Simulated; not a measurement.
# Formation energy and levels of the self-interstitial Al_i (6-fold void) in AlN (F-43m)

Wanted: the transition levels of a self-interstitial in AlN (F-43m), from a cell of 54 host atoms with 1 Al put in.

Calculated with an electronic-structure code; place-levels on r2SCAN runs: charge-transition levels and formation energies with image-charge correction and potential alignment at the atomic sites; PAW set soft_1.

**1. Set-up**

The cell holds 55 atoms: 28 Al and 27 N. Cell: a = 9.269 Å, b = 9.269 Å, c = 9.269 Å, α = 60.0°, β = 60.0°, γ = 60.0°. It derives from AlN (space group F-43m). Nearest the centre at fractional (0.875, 0.208, 0.208): Al55 at 0.00 Å, N2 at 1.81 Å, Al3 at 1.81 Å, Al7 at 1.81 Å, N44 at 1.81 Å, N40 at 1.81 Å, Al45 at 1.81 Å, N38 at 2.84 Å.

Structure file:

```xyz
55
Lattice="0.0000 6.5542 6.5542 6.5542 0.0000 6.5542 6.5542 6.5542 0.0000" Properties=species:S:1:pos:R:3 pbc="T T T"
Al    0.0000    0.0000    0.0000
N     1.0924    1.0924    1.0924
Al    2.1847    2.1847    0.0000
N     3.2771    3.2771    1.0924
Al    4.3695    4.3695    0.0000
N     5.4618    5.4618    1.0924
Al    2.1847    0.0000    2.1847
N     3.2771    1.0924    3.2771
Al    4.3695    2.1847    2.1847
N     5.4618    3.2771    3.2771
Al    6.5542    4.3695    2.1847
N     7.6466    5.4618    3.2771
Al    4.3695    0.0000    4.3695
N     5.4618    1.0924    5.4618
Al    6.5542    2.1847    4.3695
N     7.6466    3.2771    5.4618
Al    8.7389    4.3695    4.3695
N     9.8313    5.4618    5.4618
Al    0.0000    2.1847    2.1847
N     1.0924    3.2771    3.2771
Al    2.1847    4.3695    2.1847
N     3.2771    5.4618    3.2771
Al    4.3695    6.5542    2.1847
N     5.4618    7.6466    3.2771
Al    2.1847    2.1847    4.3695
N     3.2771    3.2771    5.4618
Al    4.3695    4.3695    4.3695
N     5.4618    5.4618    5.4618
Al    6.5542    6.5542    4.3695
N     7.6466    7.6466    5.4618
Al    4.3695    2.1847    6.5542
N     5.4618    3.2771    7.6466
Al    6.5542    4.3695    6.5542
N     7.6466    5.4618    7.6466
Al    8.7389    6.5542    6.5542
N     9.8313    7.6466    7.6466
Al    0.0000    4.3695    4.3695
N     1.0924    5.4618    5.4618
Al    2.1847    6.5542    4.3695
N     3.2771    7.6466    5.4618
Al    4.3695    8.7389    4.3695
N     5.4618    9.8313    5.4618
Al    2.1847    4.3695    6.5542
N     3.2771    5.4618    7.6466
Al    4.3695    6.5542    6.5542
N     5.4618    7.6466    7.6466
Al    6.5542    8.7389    6.5542
N     7.6466    9.8313    7.6466
Al    4.3695    4.3695    8.7389
N     5.4618    5.4618    9.8313
Al    6.5542    6.5542    8.7389
N     7.6466    7.6466    9.8313
Al    8.7389    8.7389    8.7389
N     9.8313    9.8313    9.8313
Al    2.7309    7.1004    7.1004
```

The host's dielectric constants go in as inputs: 4.64 for the electrons alone, 8.51 with the ions, computed on the host (DFPT, PBEsol, on the r2SCAN cell), and a cell off the functional's own equilibrium shifts the ionic part.

The cell's shortest repeat is 9.3 Å.

**2. Charge states**

Levels follow from differences of total energies between charge states, each relaxed by itself.

Random displacements of about 0.05 Å break the site symmetry at the start, so that the relaxation can reach a distorted minimum if there is one. Forces are taken at one point at (¼, ¼, ¼). The cell holds 1 electron fewer than the neutral one, with a uniform background that keeps it neutral on the whole.

The sampling was tested on the host first: at the k-points planned (1x1x1 shifted 0.25 0.25 0.25) its energy lies 0.045 eV an atom from the dense-mesh value, so the final energies take a denser sampling.

One state's input; the others differ in charge, spin, start and seed, and in occupations where the table says so.

File qp1.relax/input.yaml:

```yaml
crystal:
  lattice:
    - [0.0, 2.18472995, 2.18472995]
    - [2.18472995, 0.0, 2.18472995]
    - [2.18472995, 2.18472995, 0.0]
  atoms:
    - { symbol: Al, position: [0.0, 0.0, 0.0] }
    - { symbol: "N", position: [0.25, 0.25, 0.25] }
  supercell: [3, 3, 3]
  defects:
    - { interstitial: { symbol: Al, position: [0.875, 0.208333, 0.208333] } }
total_charge: 1
basis:
  ecutwfc: 500
  xc_grid: 2
hamiltonian:
  xc: r2scan
  pseudopotentials: { kind: paw, paw: { folder: soft_1 } }
kpoints:
  mp_grid: { grid: [1, 1, 1], shift: [0.25, 0.25, 0.25] }
scf:
  occupations: { method: fixed }
  max_iter: 100
output:
  forces: true
  charged_corrections: { epsilon: 4.64, static_epsilon: 8.51 }
relax:
  f_tol: 0.02
  max_steps: 80
  random_displacement: { amplitude: 0.05, seed: 7006 }
checkpoint:
  write: "../qp1.relax.run"
  compress: false
  write_wavefunctions: true
  write_every: 100000
```

Launch:

```console
$ dft run input.yaml --threads 4 --pin off --max-ram 7536MiB --backend cpu --events-out ev --progress --plain --runs-dir out
```

The relaxed structure is kept and the sampling changed to a 2×2×2 shifted mesh.

The run of this state that the levels use, under r2SCAN:

File qp1.point/input.yaml:

```yaml
crystal:
  checkpoint: "../qp1.relax.run"
  host: checkpoint
total_charge: 1
basis:
  ecutwfc: 500
  xc_grid: 2
hamiltonian:
  xc: r2scan
  pseudopotentials: { kind: paw, paw: { folder: soft_1 } }
kpoints:
  mp_grid: { grid: [2, 2, 2], shift: [0.5, 0.5, 0.5] }
scf:
  occupations: { method: fermi_dirac, width: 0.01 }
  max_iter: 100
output:
  forces: true
  eigenvalues: true
  charged_corrections:
    epsilon: 4.64
    static_epsilon: 8.51
    defect_position: [0.875, 0.208333, 0.208333]
  eigenstates: { localisation: true }
  populations: true
  band_densities: [{ bands: [v1, v1] }, { bands: [c1, c1] }]
  write_density: true
  write_potential: true
  volumetric_format: npy
  elf: true
checkpoint:
  read: "../qp1.relax.run"
  write: "../qp1.point.run"
  compress: false
  write_wavefunctions: false
  write_every: 100000
```

Relaxations under r2SCAN at one point at (¼, ¼, ¼); times on 4 threads of Arm Neoverse V1, shared host:

| charge | moment (μB) | occupations | outcome | steps | largest displacement against the far atoms (Å) | time |
| --- | --- | --- | --- | --- | --- | --- |
| 0 | 1 | fixed | converged | 14 | 0.75 | 4.4 min |
| +1 | 0 | fixed | converged | 13 | 0.83 | 92 s |
| +2 | 1 | fixed | converged | 11 | 0.88 | 3.4 min |
| +3 | 0 | fixed | converged | 12 | 0.94 | 90 s |
| +1 | 2 | fixed | converged | 11 | 0.90 | 3.4 min |

Single points under r2SCAN at a 2×2×2 shifted mesh; times on 4 threads of Arm Neoverse V1, shared host:

| charge | moment (μB) | occupations | outcome | time |
| --- | --- | --- | --- | --- |
| 0 | 1 | fermi-dirac | converged | 2 min |
| +1 | 0 | fermi-dirac | converged | 51 s |
| +2 | 1 | fermi-dirac | converged | 2.3 min |
| +3 | 0 | fermi-dirac | converged | 35 s |
| +1 | 2 | fermi-dirac | converged | 2.4 min |

Distances (Å) from Al55 to the nearest atoms after relaxation with r2SCAN:

| charge | moment (μB) | 1. | 2. | 3. | 4. | 5. | 6. |
| --- | --- | --- | --- | --- | --- | --- | --- |
| 0 | 1 | N 1.83 | N 1.88 | N 1.91 | N 1.95 | Al 2.29 | Al 2.30 |
| +1 | 0 | N 1.87 | N 1.87 | N 1.87 | N 1.88 | Al 2.28 | Al 2.28 |
| +1 | 2 | N 1.86 | N 1.86 | N 1.87 | N 1.87 | Al 2.28 | Al 2.37 |
| +2 | 1 | N 1.84 | N 1.84 | N 1.84 | N 1.85 | Al 2.34 | Al 2.34 |
| +3 | 0 | N 1.81 | N 1.81 | N 1.81 | N 1.81 | Al 2.41 | Al 2.41 |

**3. Levels against the band edges, r2SCAN**

A charged cell interacts with its images and the background, and its potential has another zero than the host's. place-levels removes the first by a point-charge model, screened by the static dielectric constant since the ions have relaxed around the charge, and the second by comparing potentials at atoms far from the defect.

The host is a run of the defect-free crystal in the same cutoffs, grids and k-points, so that basis and sampling errors cancel in part in the differences. The host is run in a cell of 2 atoms on a matching mesh. Its band edges are searched through the zone by a band path, so the gap is smaller than, or equal to, that on the mesh. Chemical potentials are energies per atom of Al (fcc), run with the same functional and cutoff.

File levels.point.yaml:

```yaml
host:
  run: host.point.run
states: [q0_M1.point.run, qp1.point.run, qp2_M1.point.run, qp3.point.run, qp1_M2.point.run]
geometry_from:
  q0_M1.point.run: q0_M1.relax.run
  qp1.point.run: qp1.relax.run
  qp2_M1.point.run: qp2_M1.relax.run
  qp3.point.run: qp3.relax.run
  qp1_M2.point.run: qp1_M2.relax.run
  host.point.run: host.relax.run
chemical_potentials:
  Al:
    energy: -540.418346
    dataset: <sha256 of the dataset>
epsilon: 4.64
static_epsilon: 8.51
vertical:
  - { from: qp1.point.run, to: qp1.point_neutral.run }
  - { from: qp2_M1.point.run, to: qp2_M1.point_neutral.run }
  - { from: qp3.point.run, to: qp3.point_neutral.run }
  - { from: qp1_M2.point.run, to: qp1_M2.point_neutral.run }
```

Launch:

```console
$ dft place-levels levels.point.yaml -- --threads 4 --pin off --max-ram 7536MiB
```

Numbers of over 12 decimals in the logs are rounded to 6 here.

Log:

```text
[... repeated set-up lines and file paths are left out, and long positions are rounded to six places ...]
(+3/+2) 3.055 eV above the valence edge, 0.863 eV under the conduction edge
(+2/+1) 3.654 eV above the valence edge, 0.264 eV under the conduction edge
(+1/0) 4.209 eV above the valence edge, in the conduction band
formation energy of charge +3: -1.096 eV with the Fermi level at the valence edge
formation energy of charge +2: +1.960 eV with the Fermi level at the valence edge
formation energy of charge +1: +5.614 eV with the Fermi level at the valence edge
formation energy of charge 0: +9.822 eV with the Fermi level at the valence edge
vertical +1 to 0: no energy, since no alignment is typed
  the change from vertical[0].from (qp1.point.run) to vertical[0].to (qp1.point_neutral.run): by its potential at epsilon 4.64 it stands at 0.790 0.123 0.123, with an rms radius of about 4.0 Å (2.3 2.3 2.3 Å across the planes of the cell's vectors); [...]
vertical +2 to 0: no energy, since no alignment is typed
  the change from vertical[1].from (qp2_M1.point.run) to vertical[1].to (qp2_M1.point_neutral.run): by its potential at epsilon 4.64 it stands at 0.805 0.138 0.137, with an rms radius of about 4.1 Å (2.4 2.4 2.4 Å across the planes of the cell's vectors); [...]
vertical +3 to 0: no energy, since no alignment is typed
  the change from vertical[2].from (qp3.point.run) to vertical[2].to (qp3.point_neutral.run): by its potential at epsilon 4.64 it stands at 0.744 0.077 0.077, with an rms radius of about 4.3 Å (2.5 2.5 2.5 Å across the planes of the cell's vectors); [...]
vertical +1 to 0: no energy, since no alignment is typed
  the change from vertical[3].from (qp1_M2.point.run) to vertical[3].to (qp1_M2.point_neutral.run): by its potential at epsilon 4.64 it stands at 0.729 0.063 0.122, with an rms radius of about 4.6 Å (2.7 2.7 2.6 Å across the planes of the cell's vectors); [...]
  edges by r2scan, gap 3.918 eV; the host is sampled to repeats of 18.54 Å
  the defect's cells are sampled to repeats of 18.54 Å, like sampling
  charge +3: -25629.4506 eV with its correction of +3.337 eV, at epsilon 8.51, aligned at sites: +0.2247 eV, mean over 16 atomic sites at or beyond 4.63 Å from the defect at [0.8750, 0.2083, 0.2083], with +0.000000 for the charge's moments and without [...]
  charge +2: -25619.6944 eV with its correction of +1.729 eV, at epsilon 8.51, aligned at sites: +0.2724 eV, mean over 16 atomic sites at or beyond 4.63 Å from the defect at [0.8750, 0.2083, 0.2083], with +0.000000 for the charge's moments and without [...]
  charge +1: -25609.3397 eV with its correction of +0.593 eV, at epsilon 8.51, aligned at sites: +0.2974 eV, mean over 16 atomic sites at or beyond 4.63 Å from the defect at [0.8750, 0.2083, 0.2083], with +0.000000 for the charge's moments and without [...]
  charge 0: +0.000 eV for its dipole among its images, +0.000 omitted
  charge +1: states[4] (qp1_M2.point.run) stands 0.116 eV higher, with a moment of 2.00 μB against 0.00
  of states[3] (qp3.point.run): how wide its charge is, is not read beside other atoms or cores, and a band state would take no correction. [...]
  of states[2] (qp2_M1.point.run): how wide its charge is, is not read beside other atoms or cores, and a band state would take no correction. [...]
  of states[1] (qp1.point.run): how wide its charge is, is not read beside other atoms or cores, and a band state would take no correction. [...]
  of states[0] (q0_M1.point.run): stability_check_not_made
  of states[4] (qp1_M2.point.run): how wide its charge is, is not read beside other atoms or cores, and a band state would take no correction. [...]
  of vertical[0].from (qp1.point.run): it parts from the run at its places by a charge that spreads by about 2.3 Å along one vector (1.3 Å or more is wide), by its potential at epsilon 4.64, taken for that of held ions (one typed too small widens it), where [...]
  vertical[0].to (qp1.point_neutral.run): levels filled in part (TS 0.003 eV): its energy is of no whole electron's
  of vertical[0].to (qp1.point_neutral.run): its moments are held at its close (magnetization.spin_locking), by a field of 0.056 eV a Bohr magneton, and its energy and levels are of the state that this holds: a run that lets them go can end lower; [...]
  of vertical[1].from (qp2_M1.point.run): stability_check_not_made; [...]
  of vertical[1].to (qp2_M1.point_neutral.run): its moments are held at its close (magnetization.spin_locking), by a field of 0.034 eV a Bohr magneton, and its energy and levels are of the state that this holds: a run that lets them go can end lower; [...]
  of vertical[2].from (qp3.point.run): it parts from the run at its places by a charge that spreads by about 2.5 Å along one vector (1.3 Å or more is wide), by its potential at epsilon 4.64, taken for that of held ions (one typed too small widens it), where [...]
  vertical[2].to (qp3.point_neutral.run): levels filled in part (TS 0.007 eV): its energy is of no whole electron's
  of vertical[2].to (qp3.point_neutral.run): its moments are held at its close (magnetization.spin_locking), by a field of 0.012 eV a Bohr magneton, and its energy and levels are of the state that this holds: a run that lets them go can end lower; [...]
  of vertical[3].from (qp1_M2.point.run): its moments are held at its close (magnetization.spin_locking), by a field of 0.082 eV a Bohr magneton, and its energy and levels are of the state that this holds: a run that lets them go can end lower; [...]
  of vertical[3].to (qp1_M2.point_neutral.run): stability_check_not_made
```

Run time: 0.65 s. Hardware: 4 threads of Arm Neoverse V1, shared host.

Under r2SCAN the gap is 3.92 eV, (+3/+2) 3.06, (+2/+1) 3.65, (+1/0) 4.21 (outside the gap) eV.

Levels between the charges placed, in eV above the valence top:

|  | gap (eV) | (+3/+2) | (+2/+1) | (+1/0) |
| --- | --- | --- | --- | --- |
| r2SCAN | 3.92 | 3.06 | 3.65 | 4.21 |

Corrections by state:

| charge | moment (μB) | image terms and alignment (eV) | band filling (eV) | ε used | over the lowest of its charge, as the program ranks them, band filling apart (eV) |
| --- | --- | --- | --- | --- | --- |
| +3 | 0.0 | 3.337 | - | 8.51 | 0.000 |
| +2 | 1.0 | 1.729 | - | 8.51 | 0.000 |
| +1 | 0.0 | 0.593 | - | 8.51 | 0.000 |
| 0 | 1.0 | 0.000 | - | - | 0.000 |
| +1 | 2.0 | 0.607 | - | 8.51 | 0.116 |

The charged structures listed were also run neutral, and place-levels reads from each pair, by the potential or the spins, how wide the charge is by which they differ; that can be the carrier of either run.

| charge | rms radius (Å) | spread where it is widest against the cell (Å) | wide from (Å) | reading |
| --- | --- | --- | --- | --- |
| +3 | 4.3 | 2.49 | 1.31 | wide |
| +2 | 4.1 | 2.36 | 1.31 | wide |
| +1 | 4.0 | 2.31 | 1.31 | wide |

The neutral runs of these pairs need not share the spin of the lowest neutral state, and very wide values only mean spread over the cell.

From the program's caveats on the states, each cut to its opening words:

- charge +3, +2 (1 μB), +1, +1 (2 μB): how wide its charge is, is not read beside other atoms or cores, and a band state would take no correction
- charge +3: its alignment with the host at atomic sites is doubtful: the mean over the far sites moves by -0.0842 eV from their farther parts to their nearer, more than [...]
- charge +3: the far atoms show a dipole or second moment of the defect's charge, for which the correction takes or leaves out 0.429 eV: further moments aren't read, and [...]
- charge +2 (1 μB): its alignment with the host at atomic sites is doubtful: the mean over the far sites moves by -0.0744 eV from their farther parts to their nearer, more than [...]
- charge +2 (1 μB): the host's ions (past the first shell or, of a walk that freed a part, those that it held) aren't shown at rest: they stand up to 0.213 Å off their sites, 1.62 [...]
- charge +2 (1 μB), 0 (1 μB), +1 (2 μB): flagged: stability check not made
- charge +1: the host's ions (past the first shell or, of a walk that freed a part, those that it held) aren't shown at rest: they stand up to 0.211 Å off their sites, 2.96 [...]
- charge +1 (2 μB): its alignment with the host at atomic sites is doubtful: the mean over the far sites moves by -0.0521 eV from their farther parts to their nearer, more than [...]
- charge +1 (2 μB): the host's ions (past the first shell or, of a walk that freed a part, those that it held) aren't shown at rest: they stand up to 0.209 Å off their sites, 2.93 [...]
- charge +1 (2 μB): its moments are held at its close (magnetization.spin_locking), by a field of 0.082 eV a Bohr magneton, and its energy and levels are of the state that this [...]

Chemical potentials of the elements' reference phases, run alike. Formation energies (elemental references), with the Fermi level at the valence top and at the conduction bottom (gap 3.92 eV):

| charge | at valence top (eV) | at conduction bottom (eV) | correction included (eV) |
| --- | --- | --- | --- |
| +3 | -1.10 | 10.66 | 3.34 |
| +2 | 1.96 | 9.80 | 1.73 |
| +1 | 5.61 | 9.53 | 0.59 |
| 0 | 9.82 | 9.82 | 0.00 |

(Fermi level (eV), lowest formation energy (eV)): (0.00, -1.10), (0.36, -0.03), (0.71, 1.04), (1.07, 2.11), (1.42, 3.17), (1.78, 4.24), (2.14, 5.32), (2.49, 6.39), (2.85, 7.46), (3.21, 8.37), (3.56, 9.08), (3.92, 9.53)

(Part 1 of 2 ends here.)

[Logs are printed without paths, hosts, clocks, repeated set-up lines and the standing remarks that a program may print on its own settings, such as how far it seeks lower states.]

[Hosts, paths, dates, database ids (printed as entryN), source tags and the programs' standing remarks are cut or masked in the printed files.]

[Where a table of states has a column of steps, it counts the stored structures, which are thinned; the runs took as many ionic steps or more.]

[A defect's name tells the site on which it was built; relaxed atoms can leave that site.]

[For some hosts the program warned that the k-mesh of the response run may be too coarse for force constants and the static dielectric constant; such warnings are not shown here.]
